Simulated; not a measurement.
# Magnetic state of MnSe in P6_3/mmc, not its usual structure from several starts

Does MnSe in P6_3/mmc, not its usual structure prefer parallel or opposed moments?

Program: an electronic-structure code. Level of theory: r²SCAN with U = 2 eV on Mn d; plane-wave spin-polarised DFT, collinear, default PAW files, self-consistent single point. Results are calculated unless marked as measured.

In doubt: warnings of the run leave room for a lower electronic state (step 2), so energies may not be the lowest and differences between runs may mislead.

**1. Starting point**

Symmetry: P6_3/mmc, No. 194, hexagonal system. Conventional cell: a = 3.859 Å, b = 3.859 Å, c = 5.972 Å, α = 90.00°, β = 90.00°, γ = 120.00°. Nearest to Mn lie 6 Se at 2.68 Å and 2 Mn at 2.99 Å. Se has 6 Mn at 2.68 Å nearest. Farther neighbours and most contacts between anions are not listed.

**2. Start 1: ferro ++**

A self-consistent run from these starting moments shows which magnetic state they lead to.

All moments start parallel, the simplest order.

input.yaml

```yaml
crystal:
  lattice:
    - [3.8593697997, 0.0, 0.0]
    - [-1.9296848998, 3.3423122891, 0.0]
    - [0.0, 0.0, 5.972411]
  atoms:
    - { symbol: Mn, position: [0.0, 0.0, 0.0], spin: 4.5 }
    - { symbol: Mn, position: [0.0, 0.0, 0.5], spin: 4.5 }
    - { symbol: Se, position: [0.66666667, 0.33333333, 0.25] }
    - { symbol: Se, position: [0.33333333, 0.66666667, 0.75] }
magnetization:
  spin_polarized: true
kpoints:
  mp_grid: { grid: [10, 10, 6] }
hamiltonian:
  xc: r2scan
  hubbard: { sites: [{ species: Mn, l: d, u_eff: 2.0 }] }
scf:
  occupations: { method: fermi_dirac, width: 0.1 }
checkpoint:
  write: ground.run
  compress: false
  write_wavefunctions: false
  write_every: 100000
```

Started as:

```bash
$ dft run input.yaml --threads 2 --pin off --max-ram 5120MiB --backend cpu --events-out ev --progress --plain --runs-dir out
```

Numbers of over 12 decimals in the logs are rounded to 6 here.

The program printed:

```text
Mn: projections on atomic orbitals take those of the free atom [Ne] 3s2 3p6 3d5 4s2, of charge +0.00 (hamiltonian.pseudopotentials.projection_atoms); the dataset's partial waves leave at most 9.0e-7 of an orbital's norm unspanned inside its sphere
Se: projections on atomic orbitals take those of the free atom [Ar] 3d10 4s2 4p4, of charge +0.00 (hamiltonian.pseudopotentials.projection_atoms); the dataset's partial waves leave at most 2.3e-6 of an orbital's norm unspanned inside its sphere
Engine: dft, aarch64-unknown-linux-gnu
Pseudopotentials: kind: paw
Pseudopotential: Mn, paw, valence charge 15, recommended cutoff 500 eV (meta_gga), Mn.paw
Pseudopotential: Se, paw, valence charge 16, recommended cutoff 500 eV (meta_gga), Se.paw
Functional definition: r2SCAN
  parameter k0 = 0.174
  parameter k1 = 0.065
  parameter a1 = 4.9479
  exchange = r2scan_x(k0 = k0, k1 = k1, a1 = a1)
  correlation = r2scan_c
Crystal: 4 atoms, lattice volume = 77.039 Å³
Basis set: ecut = 500 eV, 1923 PW (Γ), exchange–correlation on 120×120×180 points (64 copies of the dense FFT grid, shifted against one another)
Bands: 43, of which v1, the nominal top of the filled ones, is band 31 counted from 1 (30 counted from 0)
Symmetry: 24 space group operations
Space group: P63/mmc (ITA 194), of the structure as read, at distance tolerance 4.3e-5 Å
Magnetic group: BNS 194.263 (UNI 1493), of the structure as read, at distance tolerance 4.3e-5 Å
k-points: 56 of 600
Non-local potential: Mn, projectors of the file, l = 0: 3, l = 1: 2, l = 2: 3, l = 3: 1
Non-local potential: Se, projectors of the file, l = 0: 2, l = 1: 2, l = 2: 3, l = 3: 1
PAW form: soft (Blöchl's): semilocal exchange-correlation on the pseudo side does not see the compensation charge
PAW frozen core: Mn, regenerated for the run's functional (the file was generated under x = pbe(κ = 0.804, μ = 0.219515), c = pbe(β = 0.066725))
PAW frozen core: Se, regenerated for the run's functional (the file was generated under x = pbe(κ = 0.804, μ = 0.219515), c = pbe(β = 0.066725))
PAW one-centre angular grid: Mn, 590 points (default); XC on 160 Gauss nodes
PAW one-centre angular grid: Se, 590 points (default); XC on 160 Gauss nodes
Initial density: superposition of atomic densities (chi_scale 0.1, normalization cell, long waves kept (reshape's long-wave potential 0.00 eV rms))
Starting moments: Σ|m| = 9 μB on 2 of 4 sites
Initial wavefunctions: pseudopotential atomic-orbital guess
Functional: x = r2scan, c = r2scan; τ floored in thin density (d = 2e-4 eV/Å³)
SCF iter   1: F=—  HF=-18769.309299 eV  |F-HF|=—  |Δ(HF+E_count)|=         —  Δρ=1.30e-1 (↑7.98e-2 ↓1.30e-1)  dr2=3.73e1  dr2_τ=1.67e-1  dr2_m=6.10e-1  M=7.408 μB ∫|m|=7.480 μB  β_m=0.30  ethr=3.10e-3  ⟨swp⟩=6.2  Hψ=16338  notcnv=0  defer=5
preconditioner: auto → Kerker (q_TF=auto, 2.631 Å⁻¹)  [metal: Δε(μ)=0.010 eV  Ē_g=10.472 eV  σ=0.100 eV  W_gap=0.03  n_scr=22 (ndim 8)  ℏωp=21.6 eV  f_vac=0.000  D(μ)=4.67/eV (n_scr^D=42)]
spin=Collinear: Kerker preconditioning applied to the charge; magnetization (m = ρ↑ − ρ↓) channel mixes plain (no charge-response kernel on spin).
SCF iter   2: F=—  HF=-18765.624138 eV  |F-HF|=—  |Δ(HF+E_count)|=    3.69e0  Δρ=3.87e-2 (↑3.87e-2 ↓2.06e-2)  dr2=1.70e0  dr2_τ=5.42e-2  dr2_m=3.70e-1  M=9.473 μB ∫|m|=9.485 μB  β_m=1.00  ethr=3.10e-3  ⟨swp⟩=3.0  Hψ=11028  notcnv=0  defer=241  κ⁻¹=1.0e0(r=1)
SCF iter   3: F=—  HF=-18765.855915 eV  |F-HF|=—  |Δ(HF+E_count)|=   2.32e-1  Δρ=1.82e-2 (↑1.82e-2 ↓1.29e-2)  dr2=4.44e-1  dr2_τ=3.63e-3  dr2_m=5.60e-2  M=9.855 μB ∫|m|=9.874 μB  β_m=1.00  ethr=2.75e-3  ⟨swp⟩=2.6  Hψ=8085  notcnv=0  defer=257  κ⁻¹=1.1e-3(r=2)
SCF iter   4: F=—  HF=-18766.259526 eV  |F-HF|=—  |Δ(HF+E_count)|=   4.04e-1  Δρ=6.82e-3 (↑4.32e-3 ↓6.82e-3)  dr2=5.46e-2  dr2_τ=1.15e-3  dr2_m=7.23e-3  M=9.979 μB ∫|m|=9.998 μB  β_m=1.20  ethr=7.17e-4  ⟨swp⟩=2.6  Hψ=10014  notcnv=0  defer=257
Mixer restart at iter 4: flushing history
spin-set hold released at iteration 4 (site moments contracting): the magnetisation degrees of freedom join the quasi-Newton model from the next iteration; the mixer history was flushed
SCF iter   5: F=—  HF=-18766.466881 eV  |F-HF|=—  |Δ(HF+E_count)|=   2.07e-1  Δρ=4.35e-3 (↑4.35e-3 ↓4.03e-3)  dr2=4.71e-2  dr2_τ=3.08e-4  dr2_m=2.51e-4  M=9.989 μB ∫|m|=10.006 μB  β_m=1.20  ethr=8.81e-5  ⟨swp⟩=2.0  Hψ=7785  notcnv=0  defer=266  κ⁻¹=1.0e0(r=1)
SCF iter   6: F=—  HF=-18766.686838 eV  |F-HF|=—  |Δ(HF+E_count)|=   2.20e-1  Δρ=3.17e-3 (↑2.17e-3 ↓3.17e-3)  dr2=2.23e-2  dr2_τ=1.42e-4  dr2_m=6.37e-4  M=9.992 μB ∫|m|=10.008 μB  β_m=1.20  ethr=7.59e-5  ⟨swp⟩=2.0  Hψ=8509  notcnv=0  defer=266  κ⁻¹=7.6e-1(r=2)
SCF iter   7: F=—  HF=-18766.749793 eV  |F-HF|=—  |Δ(HF+E_count)|=   6.30e-2  Δρ=1.19e-3 (↑1.13e-3 ↓1.19e-3)  dr2=3.38e-3  dr2_τ=5.11e-5  dr2_m=6.03e-5  M=9.995 μB ∫|m|=10.010 μB  β_m=1.20  ethr=3.60e-5  ⟨swp⟩=2.0  Hψ=9097  notcnv=0  defer=266  κ⁻¹=4.0e-2(r=3)
SCF iter   8: F=—  HF=-18766.753774 eV  |F-HF|=—  |Δ(HF+E_count)|=   3.98e-3  Δρ=8.00e-4 (↑7.56e-4 ↓8.00e-4)  dr2=2.06e-3  dr2_τ=1.29e-5  dr2_m=9.84e-7  M=9.994 μB ∫|m|=10.010 μB  β_m=1.20  ethr=5.45e-6  ⟨swp⟩=2.5  Hψ=7789  notcnv=0  defer=266  κ⁻¹=7.7e-3(r=4)
SCF iter   9: F=—  HF=-18766.754510 eV  |F-HF|=—  |Δ(HF+E_count)|=   7.37e-4  Δρ=2.98e-4 (↑2.98e-4 ↓2.50e-4)  dr2=3.12e-4  dr2_τ=1.18e-6  dr2_m=1.71e-6  M=9.994 μB ∫|m|=10.010 μB  β_m=1.20  ethr=3.32e-6  ⟨swp⟩=2.0  Hψ=6616  notcnv=0  defer=266  κ⁻¹=1.2e-3(r=5)
SCF iter  10: F=—  HF=-18766.754668 eV  |F-HF|=—  |Δ(HF+E_count)|=   1.57e-4  Δρ=1.71e-4 (↑1.63e-4 ↓1.71e-4)  dr2=1.41e-4  dr2_τ=5.12e-7  dr2_m=5.62e-7  M=9.994 μB ∫|m|=10.010 μB  β_m=1.20  ethr=5.03e-7  ⟨swp⟩=2.0  Hψ=7960  notcnv=0  defer=266  κ⁻¹=3.5e-4(r=6)
SCF iter  11: F=—  HF=-18766.754698 eV  |F-HF|=—  |Δ(HF+E_count)|=   3.05e-5  Δρ=8.61e-5 (↑8.61e-5 ↓8.15e-5)  dr2=1.97e-5  dr2_τ=1.80e-7  dr2_m=7.96e-7  M=9.994 μB ∫|m|=10.010 μB  β_m=1.20  ethr=2.27e-7  ⟨swp⟩=2.0  Hψ=7911  notcnv=0  defer=266  κ⁻¹=7.8e-5(r=7)
SCF iter  12: F=—  HF=-18766.754698 eV  |F-HF|=—  |Δ(HF+E_count)|=   1.74e-7  Δρ=6.49e-5 (↑6.49e-5 ↓5.13e-5)  dr2=5.06e-6  dr2_τ=8.89e-8  dr2_m=1.95e-7  M=9.994 μB ∫|m|=10.010 μB  β_m=1.20  ethr=3.18e-8  ⟨swp⟩=2.0  Hψ=8140  notcnv=0  defer=266  κ⁻¹=4.8e-5(r=8)
SCF iter  13: F=—  HF=-18766.754691 eV  |F-HF|=—  |Δ(HF+E_count)|=   7.09e-6  Δρ=4.19e-5 (↑4.19e-5 ↓3.52e-5)  dr2=2.67e-6  dr2_τ=5.12e-8  dr2_m=2.37e-8  M=9.994 μB ∫|m|=10.010 μB  β_m=1.20  ethr=8.16e-9  ⟨swp⟩=2.0  Hψ=7595  notcnv=0  defer=266  κ⁻¹=1.1e-5(r=8)
SCF iter  14: F=—  HF=-18766.754692 eV  |F-HF|=—  |Δ(HF+E_count)|=   6.83e-7  Δρ=1.63e-5 (↑1.40e-5 ↓1.63e-5)  dr2=5.24e-7  dr2_τ=1.09e-8  dr2_m=1.35e-8  M=9.994 μB ∫|m|=10.010 μB  β_m=1.20  ethr=4.31e-9  ⟨swp⟩=2.0  Hψ=7949  notcnv=0  defer=266  κ⁻¹=7.9e-6(r=8)
SCF iter  15: F=—  HF=-18766.754694 eV  |F-HF|=—  |Δ(HF+E_count)|=   2.70e-6  Δρ=7.98e-6 (↑7.98e-6 ↓7.42e-6)  dr2=6.61e-8  dr2_τ=2.24e-9  dr2_m=2.80e-9  M=9.994 μB ∫|m|=10.010 μB  β_m=1.20  ethr=1.61e-10  ⟨swp⟩=1.1  Hψ=13316  notcnv=0  κ⁻¹=2.4e-5(r=8)
SCF iter  16: F=—  HF=-18766.754694 eV  |F-HF|=—  |Δ(HF+E_count)|=   1.41e-7  Δρ=5.68e-6 (↑5.40e-6 ↓5.68e-6)  dr2=3.39e-8  dr2_τ=1.18e-9  dr2_m=6.30e-10  M=9.994 μB ∫|m|=10.010 μB  β_m=1.20  ethr=1.07e-10  ⟨swp⟩=2.1  Hψ=8795  notcnv=0  κ⁻¹=6.1e-6(r=8)
SCF iter  17: F=-18766.754695 eV  HF=-18766.754695 eV  |F-HF|=4.18e-8  |Δ(HF+E_count)|=   2.73e-7  Δρ=2.15e-6 (↑2.03e-6 ↓2.15e-6)  dr2=5.40e-9  dr2_τ=1.44e-10  dr2_m=3.16e-10  M=9.994 μB ∫|m|=10.010 μB  ethr=5.47e-11  ⟨swp⟩=3.0  Hψ=11713  notcnv=0
SCF 1 converged in 17 iterations: F = -18766.754695 eV  dr2 = 5.40e-9
  greatest PAW one-centre occupation: 1.005 electrons in one spin orbital (limit 2), on the Mn atom at site 1 (counted from 0), in its partial waves of l = 1
WARN: an SCF from antiferromagnetic starting moments (-4.56, 4.56, 0.00, 0.00 Bohr magnetons, atom by atom) was not made, by what the run has read of turns of its moments that order reads lower: the deck asks for what bars it, or types moments that do (magnetization.spin_polarized, in the input reference, names some of the keys), or the run goes by scf.lower_state_search: light, the default, which as a rule tries one only behind a close that has lost an order of both signs, or on which an open d or half-filled 4f shell of a PAW file has lost a moment that was set nearer to Hund's than to what is left; [rest of the remark cut]
this state was not tested for a lower state beside it, because the mixer in use, unlike msr1, does not test its closes by its own steps (another_mixer; see scf.mixing.algorithm and scf.lower_state_search)
SCF converged after 17 iterations
Magnetization: 9.9937 μB (35.9968 up, 26.0032 down)
Absolute magnetization: 9.9948 μB (∫|ρ↑−ρ↓|, with the PAW one-centre terms)
Spin contamination: 0.0262 ħ² per cell (⟨S²⟩ above its minimum at these occupations)
Per-site moments (μB) at R_I (Å): [(4.520991, 1.106413), (4.520991, 1.106413), (0.140699, 1.106413), (0.140699, 1.106413)]
Free energy (F): -18766.754695 eV
Harris-Foulkes:  -18766.754695 eV  (|F-HF|=4.18e-8)
Internal energy: -18766.751866 eV  (E = F + TS)
E sigma→0 (E₀):  -18766.753280 eV
Entropy (-TS):   -0.002828 eV (-0.707 meV/atom)
Fermi energy:    11.931318 eV
--- Per-component energies (eV) ---
  E_band       = -1329.143689
  E_kinetic    = 839.383734
  E_local      = -8740.178995  (includes V_loc(G=0)·N_el)
  E_nonlocal   = -679.935640
  E_hartree    = 3998.714752
  E_xc         = -413.173893
  E_vxc        = -529.010520  (∫ρ·V_xc dr)
  E_hubbard    = 0.617361  (on-site DFT+U / exact-exchange correction)
  E_vhub       = -9.350594  (the Hubbard potential's part of the band-sum identity)
  E_paw        = -6486.576063  (= ΣΔE_a)
  E_vpaw       = -239.106719  (= ΣTr[D̂ρ^β])
  E_aug_tail   = -0.000423  (compensation charges beyond the density's cutoff)
  E_vtau       = 31.626065  (kinetic-family band-sum trace: ∫τ·v_τ [+ j·A + Jᵃ·Aᵃ] dr)
  E_ewald      = -7281.507073
  E_core_change = -4.095627  (= ΣΔE_core)
  E_smearing   = -0.002828  (= −TS)
  E_closure    = -0.000000  (closes the sum)
  Σ components = -18766.754695   (vs F -18766.754695, Δ=0.00e0)
Occupation matrices written to <dir>
```

The job ended after 33 s (2 threads of Arm Neoverse V2, shared host; peak memory 0.82 GiB; 64 s of CPU time).

Site moment by atom:

```
atom  site moment (μB)
 Mn1              4.52
 Mn2              4.52
 Se3              0.14
 Se4              0.14
```

The run ends ferromagnetic, with moments up to 4.52 μB.

**3. Run 2 (antiferro +−)**

Now an order with opposed moments, at the same cutoff and smearing.

To compare like with like, the orbital state of the lowest run so far is carried over.

input.yaml

```yaml
crystal:
  lattice:
    - [3.8593697997, 0.0, 0.0]
    - [-1.9296848998, 3.3423122891, 0.0]
    - [0.0, 0.0, 5.972411]
  atoms:
    - { symbol: Mn, position: [0.0, 0.0, 0.0], spin: 4.5 }
    - { symbol: Mn, position: [0.0, 0.0, 0.5], spin: -4.5 }
    - { symbol: Se, position: [0.66666667, 0.33333333, 0.25] }
    - { symbol: Se, position: [0.33333333, 0.66666667, 0.75] }
magnetization:
  spin_polarized: true
kpoints:
  mp_grid: { grid: [10, 10, 6] }
hamiltonian:
  xc: r2scan
  hubbard:
    occupation_matrices:
      a0_more:
        matrix:
          - [0.9955, 0.0, 0.0, 0.0, 0.0]
          - [0.0, 0.9951, 0.0, 0.0, 0.002]
          - [0.0, 0.0, 0.9951, 0.002, 0.0]
          - [0.0, 0.0, 0.002, 0.9957, 0.0]
          - [0.0, 0.002, 0.0, 0.0, 0.9957]
      a0_less:
        matrix:
          - [0.0357, 0.0, 0.0, 0.0, 0.0]
          - [0.0, 0.0854, 0.0, 0.0, -0.0443]
          - [0.0, 0.0, 0.0854, -0.0443, 0.0]
          - [0.0, 0.0, -0.0443, 0.0545, 0.0]
          - [0.0, -0.0443, 0.0, 0.0, 0.0545]
      a1_more:
        matrix:
          - [0.9955, 0.0, 0.0, 0.0, 0.0]
          - [0.0, 0.9951, 0.0, 0.0, -0.002]
          - [0.0, 0.0, 0.9951, -0.002, 0.0]
          - [0.0, 0.0, -0.002, 0.9957, 0.0]
          - [0.0, -0.002, 0.0, 0.0, 0.9957]
      a1_less:
        matrix:
          - [0.0357, 0.0, 0.0, 0.0, 0.0]
          - [0.0, 0.0854, 0.0, 0.0, 0.0443]
          - [0.0, 0.0, 0.0854, 0.0443, 0.0]
          - [0.0, 0.0, 0.0443, 0.0545, 0.0]
          - [0.0, 0.0443, 0.0, 0.0, 0.0545]
    sites:
      - { site: 0, l: d, u_eff: 2.0, starting_ns: [{ spin: up, occupation_matrix: a0_more }, { spin: down, occupation_matrix: a0_less }] }
      - { site: 1, l: d, u_eff: 2.0, starting_ns: [{ spin: up, occupation_matrix: a1_less }, { spin: down, occupation_matrix: a1_more }] }
scf:
  occupations: { method: fermi_dirac, width: 0.1 }
  lower_state_search: "off"
checkpoint:
  write: ground.run
  compress: false
  write_wavefunctions: false
  write_every: 100000
```

The program printed:

```text
[...]
Crystal: 4 atoms, lattice volume = 77.039 Å³
Basis set: ecut = 500 eV, 1923 PW (Γ), exchange–correlation on 120×120×180 points (64 copies of the dense FFT grid, shifted against one another)
Bands: 43, of which v1, the nominal top of the filled ones, is band 31 counted from 1 (30 counted from 0)
Symmetry: 12 space group operations
[...]
k-points: 72 of 600
[...]
Starting moments: Σ|m| = 9 μB on 2 of 4 sites
Starting magnetic order: altermagnet, g-wave, bulk spin-momentum locking; spin-degenerate planes through Γ normal to [0 0 1], [1 -1 0], [1 2 0], [2 1 0] of the run's lattice
[...]
SCF iter   1: F=-18740.073510 eV  HF=-18769.722398 eV  |F-HF|=2.96e1  |Δ(HF+E_count)|=         —  Δρ=1.04e-1 (↑1.04e-1 ↓1.04e-1)  dr2=3.49e1  dr2_τ=1.56e-1  dr2_m=4.45e-1  M=0.000 μB ∫|m|=7.541 μB  β_m=0.30  ethr=3.10e-3  ⟨swp⟩=4.7  Hψ=20595  notcnv=0  defer=57
[...]
SCF iter   2: F=-18765.897949 eV  HF=-18766.193455 eV  |F-HF|=2.96e-1  |Δ(HF+E_count)|=    3.53e0  Δρ=3.05e-2 (↑3.05e-2 ↓3.05e-2)  dr2=1.89e0  dr2_τ=5.19e-2  dr2_m=3.08e-1  M=0.000 μB ∫|m|=8.927 μB  β_m=1.00  ethr=3.10e-3  ⟨swp⟩=3.0  Hψ=14799  notcnv=0  defer=306  κ⁻¹=1.0e0(r=1)
[...]
spin=Collinear: Resta preconditioning applied to the charge; magnetization (m = ρ↑ − ρ↓) channel mixes plain (no charge-response kernel on spin).
SCF iter   3: F=-18766.767453 eV  HF=-18766.370533 eV  |F-HF|=3.97e-1  |Δ(HF+E_count)|=   1.77e-1  Δρ=1.43e-2 (↑1.43e-2 ↓1.43e-2)  dr2=5.39e-1  dr2_τ=2.99e-3  dr2_m=2.55e-2  M=-0.000 μB ∫|m|=9.126 μB  β_m=1.00  ethr=3.06e-3  ⟨swp⟩=2.0  Hψ=9288  notcnv=0  defer=302  κ⁻¹=1.1e-3(r=2)
[...]
SCF iter  14: F=-18767.046891 eV  HF=-18767.046891 eV  |F-HF|=4.22e-9  |Δ(HF+E_count)|=   7.05e-7  Δρ=2.42e-6 (↑2.42e-6 ↓2.40e-6)  dr2=8.97e-9  dr2_τ=7.42e-11  dr2_m=1.28e-9  M=-0.000 μB ∫|m|=9.337 μB  ethr=6.88e-11  ⟨swp⟩=3.0  Hψ=15686  notcnv=0
SCF 1 converged in 14 iterations: F = -18767.046891 eV  dr2 = 8.97e-9
[...]
SCF converged after 14 iterations
Magnetization: -0.0000 μB (31.0000 up, 31.0000 down)
Absolute magnetization: 9.3419 μB (∫|ρ↑−ρ↓|, with the PAW one-centre terms)
[...]
Per-site moments (μB) at R_I (Å): [(4.417797, 1.106413), (-4.417797, 1.106413), (7.357302349096754e-9, 1.106413), (7.357302524437237e-9, 1.106413)]
Free energy (F): -18767.046891 eV
[...]
Internal energy: -18767.046880 eV  (E = F + TS)
E sigma→0 (E₀):  -18767.046886 eV
Entropy (-TS):   -0.000011 eV (-0.003 meV/atom)
Fermi energy:    11.935187 eV
[...]
--- Specified on-site occupations, and those of the state reported ---
  electrons in the specified blocks: 10.5852 specified, 10.6911 found
  site 0 (l=d) ↓: largest change of an orbital's occupation 0.0216; electrons 0.3155 specified, 0.3815 found; spectral distance 0.0333
  site 1 (l=d) ↑: largest change of an orbital's occupation 0.0216; electrons 0.3155 specified, 0.3815 found; spectral distance 0.0333
[...]
Occupation matrices written to <dir>
```

Run time: 37 s. Hardware: 2 threads; peak memory 0.91 GiB.

Site moment by atom:

```
atom  site moment (μB)
 Mn1              4.42
 Mn2             -4.42
 Se3              0.00
 Se4              0.00
```

The run ends antiferromagnetic, with moments up to 4.42 μB, 73.0 meV an atom below the first run in free energy.

**4. Start 3: antiferro q=(0,1/2,0) +−+−**

Wavevectors q are in fractions of the reciprocal vectors of the first cell as typed.

The shells start from the occupation matrices of the lowest run so far, in the hope that the orders share one orbital state.

This order needs a doubled cell of 8 atoms.

input.yaml

```yaml
crystal:
  lattice:
    - [3.8593697997, 0.0, 0.0]
    - [-3.8593697996, 6.6846245782, 0.0]
    - [0.0, 0.0, 5.972411]
  atoms:
    - { symbol: Mn, position: [0.0, 0.0, 0.0], spin: 4.5 }
    - { symbol: Mn, position: [0.0, 0.5, 0.0], spin: -4.5 }
    - { symbol: Mn, position: [0.0, 0.0, 0.5], spin: 4.5 }
    - { symbol: Mn, position: [0.0, 0.5, 0.5], spin: -4.5 }
    - { symbol: Se, position: [0.66666667, 0.166666665, 0.25] }
    - { symbol: Se, position: [0.66666667, 0.666666665, 0.25] }
    - { symbol: Se, position: [0.33333333, 0.333333335, 0.75] }
    - { symbol: Se, position: [0.33333333, 0.833333335, 0.75] }
magnetization:
  spin_polarized: true
kpoints:
  mp_grid: { grid: [10, 5, 6] }
hamiltonian:
  xc: r2scan
  hubbard:
    occupation_matrices:
      a0_more:
        matrix:
          - [0.9893, 0.0, 0.0, 0.0, 0.0]
          - [0.0, 0.9934, 0.0, 0.0, 0.0028]
          - [0.0, 0.0, 0.9934, 0.0028, 0.0]
          - [0.0, 0.0, 0.0028, 0.994, 0.0]
          - [0.0, 0.0028, 0.0, 0.0, 0.994]
      a0_less:
        matrix:
          - [0.0433, 0.0, 0.0, 0.0, 0.0]
          - [0.0, 0.1016, 0.0, 0.0, -0.0511]
          - [0.0, 0.0, 0.1016, -0.0511, 0.0]
          - [0.0, 0.0, -0.0511, 0.0674, 0.0]
          - [0.0, -0.0511, 0.0, 0.0, 0.0674]
      a1_more:
        matrix:
          - [0.9893, 0.0, 0.0, 0.0, 0.0]
          - [0.0, 0.9934, 0.0, 0.0, -0.0028]
          - [0.0, 0.0, 0.9934, -0.0028, 0.0]
          - [0.0, 0.0, -0.0028, 0.994, 0.0]
          - [0.0, -0.0028, 0.0, 0.0, 0.994]
      a1_less:
        matrix:
          - [0.0433, 0.0, 0.0, 0.0, 0.0]
          - [0.0, 0.1016, 0.0, 0.0, 0.0511]
          - [0.0, 0.0, 0.1016, 0.0511, 0.0]
          - [0.0, 0.0, 0.0511, 0.0674, 0.0]
          - [0.0, 0.0511, 0.0, 0.0, 0.0674]
    sites:
      - { site: 0, l: d, u_eff: 2.0, starting_ns: [{ spin: up, occupation_matrix: a0_more }, { spin: down, occupation_matrix: a0_less }] }
      - { site: 1, l: d, u_eff: 2.0, starting_ns: [{ spin: up, occupation_matrix: a0_less }, { spin: down, occupation_matrix: a0_more }] }
      - { site: 2, l: d, u_eff: 2.0, starting_ns: [{ spin: up, occupation_matrix: a1_more }, { spin: down, occupation_matrix: a1_less }] }
      - { site: 3, l: d, u_eff: 2.0, starting_ns: [{ spin: up, occupation_matrix: a1_less }, { spin: down, occupation_matrix: a1_more }] }
scf:
  occupations: { method: fermi_dirac, width: 0.1 }
  lower_state_search: "off"
checkpoint:
  write: ground.run
  compress: false
  write_wavefunctions: false
  write_every: 100000
```

The program printed:

```text
[...]
Crystal: 8 atoms, lattice volume = 154.079 Å³
Basis set: ecut = 500 eV, 3887 PW (Γ), exchange–correlation on 120×240×180 points (64 copies of the dense FFT grid, shifted against one another)
Bands: 86, of which v1, the nominal top of the filled ones, is band 62 counted from 1 (61 counted from 0)
Symmetry: 8 space group operations
[...]
k-points: 72 of 300
[...]
Free energy (F): -37533.769378 eV
[...]
Internal energy: -37533.768715 eV  (E = F + TS)
E sigma→0 (E₀):  -37533.769047 eV
Entropy (-TS):   -0.000662 eV (-0.083 meV/atom)
Fermi energy:    11.972454 eV
[...]
--- Specified on-site occupations, and those of the state reported ---
  electrons in the specified blocks: 21.3816 specified, 21.3175 found
[...]
Occupation matrices written to <dir>
[key lines of the parts left out:]
SCF converged after 16 iterations
Magnetization: 0.0000 μB (62.0000 up, 62.0000 down)
```

Run time: 83 s. Hardware: 2 threads; peak memory 2.1 GiB.

Site moment by atom:

```
atom  site moment (μB)
 Mn1              4.44
 Mn2             -4.44
 Mn3              4.44
 Mn4             -4.44
 Se5              0.03
 Se6             -0.03
 Se7             -0.03
 Se8              0.03
```

The run ends antiferromagnetic, with moments up to 4.44 μB, 32.5 meV an atom below the first run in free energy.

[end of part 1 of 2]

[Logs and program files are shortened in this print: banners, set-up blocks, solver, clock and traceback lines can be left out without a mark of their own.]

[Logs are printed without paths, hosts, clocks, repeated set-up lines and the standing remarks that a program may print on its own settings, such as how far it seeks lower states.]

[Hosts, paths, dates, database ids (printed as entryN), source tags and the programs' standing remarks are cut or masked in the printed files.]

[Where a cell is said to come from a database of computed structures, the database is the Materials Project.]
